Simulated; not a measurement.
**H_i (6-fold void) in KSbO3 (R-3), charge −1**

Wanted: the geometry of H_i (6-fold void) at charge −1 in KSbO3 (R-3), and the states that it brings. We take a cell of 40 host atoms with 1 H put in.

Method: plane-wave PAW DFT, LDA; relaxation and single points of a defect supercell at fixed charge in a uniform background.

### 1. The structure

The cell holds 41 atoms: 8 K, 8 Sb, 24 O and 1 H. Cell: a = 10.721 Å, b = 10.721 Å, c = 6.692 Å, α = 66.4°, β = 66.4°, γ = 60.0°. It derives from KSbO3 (space group R-3). Nearest the centre at fractional (1.000, 0.000, 0.000): H41 at 0.00 Å, O15 at 2.48 Å, O37 at 2.48 Å, O8 at 2.48 Å, O29 at 2.48 Å, O20 at 2.48 Å, O26 at 2.48 Å, Sb33 at 2.91 Å. The cell carries charge −1.

Coordinates:

```xyz
41
Lattice="-5.3606 9.2848 0.0000 -10.7212 0.0000 0.0000 -2.6803 1.5475 5.9333" Properties=species:S:1:pos:R:3 pbc="T T T"
K    -5.3606    3.0949    5.4939
K    -5.3606    3.0949    0.4394
Sb   -8.0409    4.6424    2.9092
Sb   -2.6803    1.5475    3.0241
O    -4.2728    1.2659    1.8280
O    -6.4483    4.9240    4.1053
O    -7.4885    3.0674    1.8280
O    -3.2327    3.1224    4.1053
O    -4.3205    4.9515    1.8280
O    -6.4007    1.2384    4.1053
K   -10.7212    3.0949    5.4939
K   -10.7212    3.0949    0.4394
Sb  -13.4015    4.6424    2.9092
Sb   -8.0409    1.5475    3.0241
O    -9.6334    1.2659    1.8280
O   -11.8089    4.9240    4.1053
O   -12.8490    3.0674    1.8280
O    -8.5933    3.1224    4.1053
O    -9.6810    4.9515    1.8280
O   -11.7613    1.2384    4.1053
K    -8.0409    7.7373    5.4939
K    -8.0409    7.7373    0.4394
Sb  -10.7212    9.2848    2.9092
Sb   -5.3606    6.1899    3.0241
O    -6.9531    5.9083    1.8280
O    -9.1286    9.5664    4.1053
O   -10.1688    7.7098    1.8280
O    -5.9130    7.7648    4.1053
O    -7.0008    9.5939    1.8280
O    -9.0810    5.8808    4.1053
K   -13.4015    7.7373    5.4939
K   -13.4015    7.7373    0.4394
Sb  -16.0818    9.2848    2.9092
Sb  -10.7212    6.1899    3.0241
O   -12.3137    5.9083    1.8280
O   -14.4892    9.5664    4.1053
O   -15.5293    7.7098    1.8280
O   -11.2736    7.7648    4.1053
O   -12.3613    9.5939    1.8280
O   -14.4416    5.8808    4.1053
H    -5.3606    9.2848    0.0000
```

Known beforehand: the electronic dielectric constant, (3.48, 3.48, 2.84), and the static one, (8.11, 8.11, 5.57), computed on the host (DFPT, PBEsol, on the LDA cell), and a cell off the functional's own equilibrium shifts the ionic part.

The cell's shortest repeat is 6.7 Å.

### 2. Geometry, LDA

Random displacements of about 0.05 Å break the site symmetry at the start, so that the relaxation can reach a distorted minimum if there is one. Forces are taken at one point at (¼, ¼, ¼). The cell holds 1 electron more than the neutral one, with a uniform background that keeps it neutral on the whole.

Input file qm1.relax/input.yaml:

```yaml
crystal:
  lattice:
    - [-2.68029191, 4.64240177, -1.0e-08]
    - [-5.36058382, 0.0, 0.0]
    - [-2.68029191, 1.54746727, 5.93331276]
  atoms:
    - { symbol: K, position: [0.35802102, 0.35802102, 0.92593694] }
    - { symbol: K, position: [0.64197898, 0.64197898, 0.07406306] }
    - { symbol: Sb, position: [0.83656018, 0.83656018, 0.49031946] }
    - { symbol: Sb, position: [0.16343982, 0.16343982, 0.50968054] }
    - { symbol: O, position: [0.16998406, 0.55804556, 0.30808903] }
    - { symbol: O, position: [0.83001594, 0.44195444, 0.69191097] }
    - { symbol: O, position: [0.55804556, 0.96388136, 0.30808903] }
    - { symbol: O, position: [0.44195444, 0.03611864, 0.69191097] }
    - { symbol: O, position: [0.96388136, 0.16998406, 0.30808903] }
    - { symbol: O, position: [0.03611864, 0.83001594, 0.69191097] }
  supercell: [2, 2, 1]
  defects: [{ interstitial: { symbol: H, position: [1.0, 0.0, 0.0] } }]
total_charge: -1
basis:
  ecutwfc: 420
  xc_grid: 2
hamiltonian:
  xc: lda
  pseudopotentials: { kind: paw, paw: { folder: soft_1 }, xc_functional: pbe }
kpoints:
  mp_grid: { grid: [1, 1, 1], shift: [0.25, 0.25, 0.25] }
scf:
  occupations: { method: fixed }
  max_iter: 60
output:
  forces: true
  charged_corrections: { epsilon: [3.48, 3.48, 2.84], static_epsilon: [8.11, 8.11, 5.57] }
relax:
  f_tol: 0.02
  max_steps: 80
  random_displacement: { amplitude: 0.05, seed: 3666 }
checkpoint:
  write: "../qm1.relax.run"
  compress: false
  write_wavefunctions: true
  write_every: 100000
```

Launch:

```
$ dft run input.yaml --threads 4 --pin off --max-ram 15073MiB --backend cpu --events-out ev --progress --plain --runs-dir out
```

Numbers of over 12 decimals in the logs are rounded to 6 here.

The program printed:

```text
[... repeated set-up lines and file paths are left out, and long positions are rounded to six places ...]
Engine: dft, x86_64-unknown-linux-gnu
Pseudopotentials: kind: paw
Pseudopotential: K, paw, valence charge 9, recommended cutoff 420 eV (normal), soft_1/K.paw
Pseudopotential: Sb, paw, valence charge 15, recommended cutoff 420 eV (normal), soft_1/Sb.paw
Pseudopotential: O, paw, valence charge 6, recommended cutoff 420 eV (normal), soft_1/O.paw
Pseudopotential: H, paw, valence charge 1, recommended cutoff 420 eV (normal), soft_1/H.paw
Functional definition: SPW92
  exchange = slater_x
  correlation = pw_c
Crystal: 41 atoms, lattice volume = 590.625 Å³
Basis set: ecut = 420 eV, 11471 PW (Γ), exchange–correlation on 144×144×90 points (8 copies of the dense FFT grid, shifted against one another)
Bands: 210, of which v1, the nominal top of the filled ones, is band 169 counted from 1 (168 counted from 0)
Symmetry: 1 space group operations
k-points: 1
Non-local potential: K, projectors of the file, l = 0: 3, l = 1: 2, l = 2: 2
Non-local potential: Sb, projectors of the file, l = 0: 2, l = 1: 2, l = 2: 2, l = 3: 1
Non-local potential: O, projectors of the file, l = 0: 2, l = 1: 2, l = 2: 1
Non-local potential: H, projectors of the file, l = 0: 2, l = 1: 1
PAW form: soft (Blöchl's): semilocal exchange-correlation on the pseudo side does not see the compensation charge
PAW frozen core: K, regenerated for the run's functional, and the local potential with it (the file was generated under x = pbe(κ = 0.804, μ = 0.219515), c = pbe(β = 0.066725))
PAW frozen core: Sb, regenerated for the run's functional, and the local potential with it (the file was generated under x = pbe(κ = 0.804, μ = 0.219515), c = pbe(β = 0.066725))
PAW frozen core: O, regenerated for the run's functional, and the local potential with it (the file was generated under x = pbe(κ = 0.804, μ = 0.219515), c = pbe(β = 0.066725))
PAW one-centre angular grid: K, 110 points (default); XC on 64 Gauss nodes
PAW one-centre angular grid: Sb, 590 points (default); XC on 64 Gauss nodes
PAW one-centre angular grid: O, 110 points (default); XC on 64 Gauss nodes
PAW one-centre angular grid: H, 110 points (default); XC on 64 Gauss nodes
Initial density: superposition of atomic densities (chi_scale 0.1, normalization cell, long waves kept (reshape's long-wave potential 0.12 eV rms))
Initial wavefunctions: pseudopotential atomic-orbital guess
Functional: x = slater, c = lda
SCF iter   1: F=—  HF=-76012.824307 eV  |F-HF|=—  |Δ(HF+E_count)|=         —  Δρ=6.47e-2  dr2=5.46e1  ethr=3.10e-3  ⟨swp⟩=5.0  Hψ=711  notcnv=0  defer=39
preconditioner: auto → Resta (q_TF=auto, 2.486 Å⁻¹)  ε∞=3.1  [insulator: Δε(μ)=2.460 eV  Ē_g=18.822 eV  n_scr=150 (ndim 8)  ℏωp=27.4 eV  f_vac=0.035  ε∞_Penn≈3.1]
SCF iter   2: F=—  HF=-75997.368150 eV  |F-HF|=—  |Δ(HF+E_count)|=    1.55e1  Δρ=3.02e-2  dr2=1.05e1  ethr=3.10e-3  ⟨swp⟩=4.0  Hψ=410  notcnv=0  defer=37
SCF iter   3: F=—  HF=-75993.714411 eV  |F-HF|=—  |Δ(HF+E_count)|=    3.65e0  Δρ=1.17e-2  dr2=9.89e-1  ethr=3.10e-3  ⟨swp⟩=3.0  Hψ=323  notcnv=0  defer=39
SCF iter   4: F=—  HF=-75993.570434 eV  |F-HF|=—  |Δ(HF+E_count)|=   1.44e-1  Δρ=9.89e-3  dr2=8.52e-1  ethr=2.93e-4  ⟨swp⟩=3.0  Hψ=292  notcnv=0  defer=39
SCF iter   5: F=—  HF=-75993.454576 eV  |F-HF|=—  |Δ(HF+E_count)|=   1.16e-1  Δρ=2.89e-3  dr2=6.64e-2  ethr=2.52e-4  ⟨swp⟩=2.0  Hψ=229  notcnv=0  defer=39
SCF iter   6: F=—  HF=-75993.447854 eV  |F-HF|=—  |Δ(HF+E_count)|=   6.72e-3  Δρ=1.98e-3  dr2=2.67e-2  ethr=1.97e-5  ⟨swp⟩=3.0  Hψ=296  notcnv=0  defer=39
SCF iter   7: F=—  HF=-75993.443509 eV  |F-HF|=—  |Δ(HF+E_count)|=   4.34e-3  Δρ=6.45e-4  dr2=2.63e-3  ethr=7.91e-6  ⟨swp⟩=2.0  Hψ=216  notcnv=0  defer=39
SCF iter   8: F=—  HF=-75993.443588 eV  |F-HF|=—  |Δ(HF+E_count)|=   7.91e-5  Δρ=3.12e-4  dr2=7.41e-4  ethr=7.77e-7  ⟨swp⟩=2.0  Hψ=300  notcnv=0  defer=39
SCF iter   9: F=—  HF=-75993.443574 eV  |F-HF|=—  |Δ(HF+E_count)|=   1.48e-5  Δρ=9.53e-5  dr2=7.63e-5  ethr=2.19e-7  ⟨swp⟩=2.0  Hψ=222  notcnv=0  defer=39
SCF iter  10: F=—  HF=-75993.443584 eV  |F-HF|=—  |Δ(HF+E_count)|=   1.01e-5  Δρ=5.03e-5  dr2=1.34e-5  ethr=2.26e-8  ⟨swp⟩=2.0  Hψ=246  notcnv=0  defer=39
SCF iter  11: F=-75993.443584 eV  HF=-75993.443584 eV  |F-HF|=3.22e-7  |Δ(HF+E_count)|=   5.52e-7  Δρ=1.73e-5  dr2=1.66e-6  ethr=2.96e-9  ⟨swp⟩=4.0  Hψ=618  notcnv=0
SCF 1 converged in 11 iterations: F = -75993.443584 eV  dr2 = 1.66e-6
  greatest PAW one-centre occupation: 0.999 electrons in one spin orbital (limit 2), on the Sb atom at site 23 (counted from 0), in its partial waves of l = 2
relax step   1: F+E_penalty+E_count = -75993.44358387 eV  Δ(F+E_penalty+E_count) = +0.000e0 eV  max|allowed force component| = 2.064e0 eV/Å  Δτ_max = 0.0000 Å  (11 SCF iters, dr2 threshold 1.00e-5 eV, accepted)
[... the SCF cycles and remarks between the steps are left out from here to the last step ...]
relax step   2: F+E_penalty+E_count = -75993.99812050 eV  Δ(F+E_penalty+E_count) = -5.545e-1 eV  max|allowed force component| = 1.216e0 eV/Å  Δτ_max = 0.1340 Å  (8 SCF iters, dr2 threshold 1.00e-4 eV, accepted)
relax step   3: F+E_penalty+E_count = -75994.34567834 eV  Δ(F+E_penalty+E_count) = -3.476e-1 eV  max|allowed force component| = 4.900e-1 eV/Å  Δτ_max = 0.0594 Å  (7 SCF iters, dr2 threshold 9.24e-5 eV, accepted)
relax step   4: F+E_penalty+E_count = -75994.39298049 eV  Δ(F+E_penalty+E_count) = -4.730e-2 eV  max|allowed force component| = 2.486e-1 eV/Å  Δτ_max = 0.0475 Å  (6 SCF iters, dr2 threshold 3.90e-5 eV, accepted)
relax step   5: F+E_penalty+E_count = -75994.40962154 eV  Δ(F+E_penalty+E_count) = -1.664e-2 eV  max|allowed force component| = 1.064e-1 eV/Å  Δτ_max = 0.0207 Å  (6 SCF iters, dr2 threshold 1.00e-5 eV, accepted)
relax step   6: F+E_penalty+E_count = -75994.41495294 eV  Δ(F+E_penalty+E_count) = -5.331e-3 eV  max|allowed force component| = 4.939e-2 eV/Å  Δτ_max = 0.0196 Å  (6 SCF iters, dr2 threshold 2.07e-6 eV, accepted)
relax step   7: F+E_penalty+E_count = -75994.41680786 eV  Δ(F+E_penalty+E_count) = -1.855e-3 eV  max|allowed force component| = 2.804e-2 eV/Å  Δτ_max = 0.0152 Å  (6 SCF iters, dr2 threshold 4.46e-7 eV, accepted)
SCF iter   1: F=—  HF=-75994.417508 eV  |F-HF|=—  |Δ(HF+E_count)|=         —  Δρ=8.00e-4  dr2=2.05e-3  ethr=6.36e-6  ⟨swp⟩=5.0  Hψ=418  notcnv=0  defer=39
SCF iter   2: F=—  HF=-75994.417120 eV  |F-HF|=—  |Δ(HF+E_count)|=   3.88e-4  Δρ=4.08e-4  dr2=4.77e-4  ethr=6.07e-7  ⟨swp⟩=2.0  Hψ=323  notcnv=0  defer=39
SCF iter   3: F=—  HF=-75994.417059 eV  |F-HF|=—  |Δ(HF+E_count)|=   6.10e-5  Δρ=1.90e-4  dr2=1.71e-4  ethr=1.41e-7  ⟨swp⟩=2.0  Hψ=295  notcnv=0  defer=35
SCF iter   4: F=—  HF=-75994.417023 eV  |F-HF|=—  |Δ(HF+E_count)|=   3.65e-5  Δρ=4.05e-5  dr2=9.43e-6  ethr=5.06e-8  ⟨swp⟩=3.0  Hψ=331  notcnv=0  defer=33
SCF iter   5: F=—  HF=-75994.417367 eV  |F-HF|=—  |Δ(HF+E_count)|=   3.44e-4  Δρ=2.97e-5  dr2=4.45e-6  ethr=2.79e-9  ⟨swp⟩=2.0  Hψ=298  notcnv=0  defer=33
SCF iter   6: F=—  HF=-75994.417367 eV  |F-HF|=—  |Δ(HF+E_count)|=   8.21e-7  Δρ=6.93e-6  dr2=2.26e-7  ethr=1.32e-9  ⟨swp⟩=2.0  Hψ=294  notcnv=0  defer=33
SCF iter   7: F=-75994.417367 eV  HF=-75994.417367 eV  |F-HF|=1.31e-8  |Δ(HF+E_count)|=   3.97e-8  Δρ=3.07e-6  dr2=5.45e-8  ethr=2.96e-11  ⟨swp⟩=4.0  Hψ=673  notcnv=0
SCF 8 converged in 7 iterations: F = -75994.417367 eV  dr2 = 5.45e-8
relax step   8: F+E_penalty+E_count = -75994.41736656 eV  Δ(F+E_penalty+E_count) = -5.587e-4 eV  max|allowed force component| = 4.250e-3 eV/Å  Δτ_max = 0.0092 Å  (7 SCF iters, accepted)
NSCF: frozen V_eff on 1 k-points
the band table was solved once a step of the walk had ended and its energy, with any forces and stress, was formed, with the checks that follow a solve (965 applications of the Hamiltonian). They found nothing against the state; [...]
SCF converged after 7 iterations
Free energy (F): -75994.417367 eV
Harris-Foulkes:  -75994.417367 eV  (|F-HF|=1.31e-8)
Internal energy: -75994.417367 eV  (E = F + TS)
E sigma→0 (E₀):  -75994.417367 eV
Fermi energy:    8.205547 eV
--- Per-component energies (eV) ---
  E_band       = -2324.407728
  E_kinetic    = 7446.046545
  E_local      = -29685.484982  (includes V_loc(G=0)·N_el)
  E_nonlocal   = 4622.805906
  E_hartree    = 11896.463901
  E_xc         = -3562.114489
  E_vxc        = -4243.156301  (∫ρ·V_xc dr)
  E_paw        = -44794.853263  (= ΣΔE_a)
  E_vpaw       = -4257.567395  (= ΣTr[D̂ρ^β])
  E_aug_tail   = 0.019030  (compensation charges beyond the density's cutoff)
  E_ewald      = -21926.156617
  E_core_change = 8.856603  (= ΣΔE_core)
  E_smearing   = -0.000000  (= −TS)
  E_closure    = 0.000000  (closes the sum)
  E_deformation_potential = -15.597404  (in the stress; not in F)
  Σ components = -75994.417367   (vs F -75994.417367, Δ=0.00e0)
--- Forces (eV/Å), atoms counted from 1 ---
  atom   1  K     -0.00217907     0.00171747     0.00010511
  atom   2  K     -0.00031253    -0.00117029     0.00301366
  [... 1 atom left out ...]
  atom   4  Sb    -0.00185550     0.00123932     0.00041123
  [... 3 atoms left out ...]
  atom   8  O      0.00040760     0.00124701    -0.00135559
  [... 6 atoms left out ...]
  atom  15  O     -0.00158771    -0.00335991    -0.00304370
  [... 4 atoms left out ...]
  atom  20  O      0.00035382     0.00060632     0.00195752
  [... 5 atoms left out ...]
  atom  26  O      0.00240694     0.00149743     0.00180406
  [... 2 atoms left out ...]
  atom  29  O     -0.00036074     0.00060555    -0.00046029
  [... 2 atoms left out ...]
  atom  32  K      0.00228051    -0.00031539    -0.00046554
  atom  33  Sb     0.00030971    -0.00194183    -0.00100301
  [... 3 atoms left out ...]
  atom  37  O      0.00051063    -0.00092220     0.00114270
  [... 3 atoms left out ...]
  atom  41  H      0.00023188     0.00177309    -0.00146495
  max |Σ_I F_I| component: 3.68e-5 eV/Å
--- Charged-cell corrections in eV (Makov–Payne, q = -1.000 e, ε = [8.110, 8.110, 5.570]) ---
  F (periodic)     = -75994.417367  (uncorrected; the corrections below are reported, never added to it)
  E_corr1          = +0.338848  (monopole, q²α_M/2ε̄L, of the cell on which ε is isotropic)
  F Makov-Payne    = -75994.078519  (F + E_corr1; no measured alignment; for a localised charge, not one spread in a band: unchecked)
  no potential alignment in this run, which stands beside a crystal: run the host's input off dft write-host-input, and read the two finished runs by dft place-levels (neither reads a slab, a wire or a sheet, whose cell leaves a vacuum)
--- Band table (eV) ---
  k-point 0: bands = ["-22.1752", "-22.1665", "-22.1198", "-22.0949", [... 202 left out ...] "15.4668", "15.6117", "15.7097", "15.7482"]
--- Relaxed structure (8 steps of the walk, 8 accepted, 0 SCFs on fresh bases) ---
  F+E_penalty+E_count = -75994.41736656 eV   max|allowed force component| = 4.250e-3 eV/Å
  atoms:
    - { symbol: K, position: [0.172514, 0.177870, 0.934763] }
    - { symbol: K, position: [0.320561, 0.321560, 0.075140] }
    [... 1 atom left out ...]
    - { symbol: Sb, position: [0.078450, 0.080021, 0.524758] }
    [... 3 atoms left out ...]
    - { symbol: O, position: [0.225185, 0.019127, 0.691018] }
    [... 6 atoms left out ...]
    - { symbol: O, position: [0.091327, 0.772948, 0.307486] }
    [... 4 atoms left out ...]
    - { symbol: O, position: [0.025207, 0.905501, 0.680060] }
    [... 5 atoms left out ...]
    - { symbol: O, position: [0.908921, 0.227693, 0.691516] }
    [... 2 atoms left out ...]
    - { symbol: O, position: [0.974538, 0.095472, 0.318696] }
    [... 2 atoms left out ...]
    - { symbol: K, position: [0.827266, 0.822747, 0.064001] }
    - { symbol: Sb, position: [0.921518, 0.920770, 0.473752] }
    [... 3 atoms left out ...]
    - { symbol: O, position: [0.774639, 0.981316, 0.307953] }
    [... 3 atoms left out ...]
    - { symbol: H, position: [-0.000418, 0.000285, 0.000363] }
```

Run time: 28 s. Hardware: 4 threads of Intel Xeon Platinum 8488C (Sapphire Rapids), shared host; peak memory 1 GiB.

Step by step:

| step | energy less that of the first step (eV) | largest force component (eV/Å) |
| --- | --- | --- |
| 1 | 0.0000 | 2.0642 |
| 2 | -0.5545 | 1.2156 |
| 3 | -0.9021 | 0.4900 |
| 4 | -0.9494 | 0.2486 |
| 5 | -0.9660 | 0.1064 |
| 6 | -0.9714 | 0.0494 |
| 7 | -0.9732 | 0.0280 |
| 8 | -0.9738 | 0.0043 |

The atoms that moved most (Å, from the sites as typed, ahead of the random displacement, the mean shift of all atoms taken out):

| atom | dx | dy | dz | length |
| --- | --- | --- | --- | --- |
| O29 | -0.099 | -0.051 | 0.066 | 0.130 |
| O20 | 0.097 | 0.049 | -0.067 | 0.128 |
| Sb33 | 0.002 | 0.006 | -0.095 | 0.095 |
| Sb4 | -0.003 | -0.006 | 0.093 | 0.093 |
| K1 | 0.025 | -0.046 | 0.056 | 0.076 |
| K32 | -0.024 | 0.044 | -0.056 | 0.075 |
| O15 | 0.034 | 0.059 | 0.000 | 0.068 |
| O26 | -0.037 | -0.056 | 0.001 | 0.067 |

The largest force component ends at 0.0043 eV/Å, within the tolerance of 0.02 eV/Å. The energy fell by 0.97 eV, counted from the randomly displaced start.

Neighbours of H41 at the end:

| atom | distance (Å) |
| --- | --- |
| O37 | 2.505 |
| O8 | 2.514 |
| O15 | 2.518 |
| O26 | 2.523 |
| O29 | 2.581 |
| O20 | 2.588 |
| Sb33 | 2.809 |
| Sb4 | 2.822 |

(Part 1 of 2 ends here.)

[Logs are printed without paths, hosts, clocks, repeated set-up lines and the standing remarks that a program may print on its own settings, such as how far it seeks lower states.]

[Hosts, paths, dates, database ids (printed as entryN), source tags and the programs' standing remarks are cut or masked in the printed files.]

[A defect's name tells the site on which it was built; relaxed atoms can leave that site.]

[For some hosts the program warned that the k-mesh of the response run may be too coarse for force constants and the static dielectric constant; such warnings are not shown here.]
